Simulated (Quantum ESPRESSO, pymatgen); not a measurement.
# LaMg: relaxed cells against the measured structure, part 2 of 2

A determination of LaMg (Journal de Physique (Paris) 46 621 1985; from the Crystallography Open Database) has the symmetry Pm-3m by its coordinates and, in the standard setting, a = 3.9600 Å; the temperature isn't stated. Of 2 other database entries left by a screen for date, conditions and known doubts (one for each paper, copies merged, outliers from papers on other subjects dropped), 2 agree within 0.3 % on the edges; their volumes differ by +0.4 to +0.8 %. The edges are given to two decimals, so volume errors under about 0.4 % aren't resolved. The calculations give a static lattice, without the thermal and zero-point expansion that the measured cell holds, so a cell somewhat smaller than measured can be the better one. The base settings aren't converged: a denser mesh moves the PBEsol volume by -0.3 %. How near does each level of theory come, and at what cost?

Plane-wave DFT relaxations.

So far, conv a (Å): step 2 (PBEsol, the base run (Quantum ESPRESSO, GBRV 1.5 ultrasoft)) 3.91; step 3 (LDA) 3.86; step 4 (vdW-DF-cx) 3.93; step 5 (rVV10) 3.96.

### 6. rev-vdW-DF2

Level of this step: DFT, rev-vdW-DF2, plane waves, GBRV 1.5 ultrasoft potentials, scalar-relativistic, no spin, cell and ions relaxed at zero pressure, no thermal or zero-point expansion (Quantum ESPRESSO).

rev-vdW-DF2 pairs the second vdW-DF kernel with a softer exchange; it runs on the PBE potentials.

pw.in reads:

```
&control
  calculation = 'vc-relax'
  pseudo_dir = './'
  outdir = './tmp'
  disk_io = 'none'
  tstress = .true.
  tprnfor = .true.
  forc_conv_thr = 3.89e-04
  etot_conv_thr = 1.0e-4
  nstep = 60
/
&system
  ibrav = 0
  nat = 2
  ntyp = 2
  ecutwfc = 40
  ecutrho = 240
  occupations = 'smearing'
  smearing = 'fd'
  degauss = 0.00367
  input_dft = 'vdw-df2-b86r'
/
&electrons
  conv_thr = 1.0e-08
  mixing_beta = 0.4
  electron_maxstep = 120
/
&ions
/
&cell
  press_conv_thr = 0.15
/
ATOMIC_SPECIES
  La 138.905 la_pbe_v1.uspp.F.UPF
  Mg 24.305 mg_pbe_v1.4.uspp.F.UPF
CELL_PARAMETERS angstrom
  3.96000000 0.00000000 0.00000000
  0.00000000 3.96000000 0.00000000
  0.00000000 0.00000000 3.96000000
ATOMIC_POSITIONS crystal
  La 0.00000000 0.00000000 0.00000000
  Mg 0.50000000 0.50000000 0.50000000
K_POINTS automatic
  8 8 8 0 0 0
```

Command:

```console
OMP_NUM_THREADS=1 mpirun -n 4 pw.x -nk 4 -in pw.in > pw.x.log
```

What it wrote:

```text
[banner, memory and clock lines left out]
Program PWSCF v.7.5 starts

          URL

     IMPORTANT: XC functional enforced from input :
     Exchange-correlation= VDW-DF2-B86R
                           (   1   4  26   0   2   0   0)
     Any further DFT definition will be discarded
     Please, verify this is what you really want

     Message from routine setup:
     using ibrav=0 with symmetry is DISCOURAGED, use correct ibrav instead

[...]
0.00000000   0.00000000   0.00000004            0.00        0.00        0.01

     Message from routine punch:
     Nothing written, as per user request (disk_io='none')

     [... timings left out ...]
Note: The following floating-point exceptions are signalling: IEEE_UNDERFLOW_FLAG
Note: The following floating-point exceptions are signalling: IEEE_UNDERFLOW_FLAG
Note: The following floating-point exceptions are signalling: IEEE_UNDERFLOW_FLAG
Note: The following floating-point exceptions are signalling: IEEE_UNDERFLOW_FLAG
[key lines of the parts left out:]
!    total energy              =    -227.73263781 Ry
the Fermi energy is     8.6545 ev
convergence has been achieved in  11 iterations
```

It took 50 s on 4 MPI ranks of Arm Neoverse V2, shared host; peak memory 0.47 GiB; 3.3 min of CPU time.

Conventional cell: a = 3.9422 Å (-0.45 %); volume 30.632 Å³ an atom.

rev-vdW-DF2: volume error -1.3 %, against -3.5 % for PBEsol; the edges move by 0.76 % at most.

### 7. PBEsol (QE, PseudoDojo)

Quantum ESPRESSO runs PBEsol again with another set of potentials, PseudoDojo 0.4.1 norm-conserving, and a cutoff of 1143 eV that wasn't tested.

pw.in, as its differences from that of step 6:

```diff
@@ -15,4 +15,4 @@
   ntyp = 2
-  ecutwfc = 40
-  ecutrho = 240
+  ecutwfc = 84
+  ecutrho = 336
   occupations = 'smearing'
@@ -20,3 +20,2 @@
   degauss = 0.00367
-  input_dft = 'vdw-df2-b86r'
 /
@@ -33,4 +32,4 @@
 ATOMIC_SPECIES
-  La 138.905 la_pbe_v1.uspp.F.UPF
-  Mg 24.305 mg_pbe_v1.4.uspp.F.UPF
+  La 138.905 La.upf
+  Mg 24.305 Mg.upf
 CELL_PARAMETERS angstrom
```

What it wrote:

```text
[banner, memory and clock lines left out]
Program PWSCF v.7.5 starts

          URL

     Message from routine setup:
     using ibrav=0 with symmetry is DISCOURAGED, use correct ibrav instead

     G-vector sticks info

     bravais-lattice index     =            0
     lattice parameter (alat)  =       7.4833  a.u.
     unit-cell volume          =     419.0657 (a.u.)^3
     number of atoms/cell      =            2
[...]
Total force =     0.000000     Total SCF correction =     0.000000

     Computing stress (Cartesian axis) and pressure

          total   stress  (Ry/bohr**3)                   (kbar)     P=       -0.36
[...]
0.00000000  -0.00000242   0.00000000            0.00       -0.36        0.00
   0.00000000   0.00000000  -0.00000242            0.00        0.00       -0.36

     Message from routine punch:
     Nothing written, as per user request (disk_io='none')

     [... timings left out ...]
[key lines of the parts left out:]
!    total energy              =    -188.84911554 Ry
the Fermi energy is     8.9158 ev
convergence has been achieved in   9 iterations
```

Elapsed: 63 s, on 4 MPI ranks; peak memory 0.33 GiB.

Conventional cell: a = 3.9082 Å (-1.31 %); volume 29.846 Å³ an atom.

PBEsol (QE, PseudoDojo): volume error -3.9 %, against -3.5 % for PBEsol; the edges move by 0.11 % at most.

### 8. PBEsol-D3(BJ)

A dispersion term is added to PBEsol, to see how much it pulls the cell in.

pw.in, as its differences from that of step 7:

```diff
@@ -15,4 +15,4 @@
   ntyp = 2
-  ecutwfc = 84
-  ecutrho = 336
+  ecutwfc = 40
+  ecutrho = 240
   occupations = 'smearing'
@@ -20,2 +20,5 @@
   degauss = 0.00367
+  vdw_corr = 'dft-d3'
+  dftd3_version = 4
+  dftd3_threebody = .false.
 /
@@ -32,4 +35,4 @@
 ATOMIC_SPECIES
-  La 138.905 La.upf
-  Mg 24.305 Mg.upf
+  La 138.905 la_pbesol_v1.uspp.F.UPF
+  Mg 24.305 mg_pbesol_v1.4.uspp.F.UPF
 CELL_PARAMETERS angstrom
```

What it wrote:

```text
[banner, memory and clock lines left out]
Program PWSCF v.7.5 starts

          URL

     Message from routine setup:
     using ibrav=0 with symmetry is DISCOURAGED, use correct ibrav instead

     G-vector sticks info

     bravais-lattice index     =            0
     lattice parameter (alat)  =       7.4833  a.u.
     unit-cell volume          =     419.0657 (a.u.)^3
     number of atoms/cell      =            2
[...]
0.00000000   0.00000000   0.00000118            0.00        0.00        0.17

     Message from routine punch:
     Nothing written, as per user request (disk_io='none')

     [... timings left out ...]
Note: The following floating-point exceptions are signalling: IEEE_UNDERFLOW_FLAG
Note: The following floating-point exceptions are signalling: IEEE_UNDERFLOW_FLAG
Note: The following floating-point exceptions are signalling: IEEE_UNDERFLOW_FLAG
Note: The following floating-point exceptions are signalling: IEEE_UNDERFLOW_FLAG
[key lines of the parts left out:]
!    total energy              =    -227.37841857 Ry
the Fermi energy is     9.5137 ev
convergence has been achieved in  10 iterations
```

The job ended after 32 s (4 MPI ranks; peak memory 0.58 GiB; 2.1 min of CPU time).

Conventional cell: a = 3.8341 Å (-3.18 %); volume 28.180 Å³ an atom.

PBEsol-D3(BJ): volume error -9.2 %, against -3.5 % for PBEsol; the edges move by 2.01 % at most.

### 9. All runs together

```csv
run,Δa (%),ΔV (%),wall time
PBEsol,-1.20,-3.5,28 s
LDA,-2.47,-7.2,29 s
vdW-DF-cx,-0.84,-2.5,49 s
rVV10,+0.02,+0.1,30 s
rev-vdW-DF2,-0.45,-1.3,50 s
"PBEsol (QE, PseudoDojo)",-1.31,-3.9,63 s
PBEsol-D3(BJ),-3.18,-9.2,32 s
```

Quantum ESPRESSO times are on 4 MPI ranks of Arm Neoverse V2, shared host.

### 10. Summary of results

```yaml
measured_volume: 31.050 Å³ an atom
range_over_the_levels_shown_base_settings: -9.2 to +0.1 %
a_rvv10: 3.9608 Å (measured 3.9600 Å)
```

In words: Among the levels shown here at base settings, second runs of a level in another program or with other potentials apart, nearest the measured volume is rVV10 (+0.1 %) and furthest PBEsol-D3(BJ) (-9.2 %). Thermal and zero-point motion add to the measured volume, from a few tenths of a percent in stiff or open networks to a few percent in soft salts, soft metals and crystals of the lightest elements, and a static lattice lacks it, so the fair target lies somewhat below the measured value, by an amount that wasn't calculated. The other entries differ from the reference by up to 0.8 % in volume. The order among levels that lie close together is therefore not settled, and convergence was looked at for the base level at most. PBEsol adds 3.7 points of volume to LDA, and both lie below the measurement. Dispersion changes the volume by -5.7 points in PBEsol-D3(BJ). PBEsol (QE, PseudoDojo) lands -0.3 points from the PBEsol run with GBRV potentials; its own cutoff and mesh weren't tested. A further PBEsol run with a denser mesh moved an edge by 0.11 % and the volume by -0.3 %, so the base settings aren't converged to better than that, and agreement or rank within it isn't safe. Among the Quantum ESPRESSO levels shown, wall times run from 28 s (PBEsol) to 50 s (rev-vdW-DF2); they depend on the number of relaxation steps and on a shared host as well as on the functional. The series held 8 more runs that this account leaves out, of which 2 used unsound settings on purpose. Their results may lie outside the ranges given here.

[Logs are printed without paths, hosts, clocks, repeated set-up lines and the standing remarks that a program may print on its own settings, such as how far it seeks lower states.]

[Hosts, paths, dates, database ids (printed as entryN), source tags and the programs' standing remarks are cut or masked in the printed files.]

[Quantum ESPRESSO's closing line is left out.]
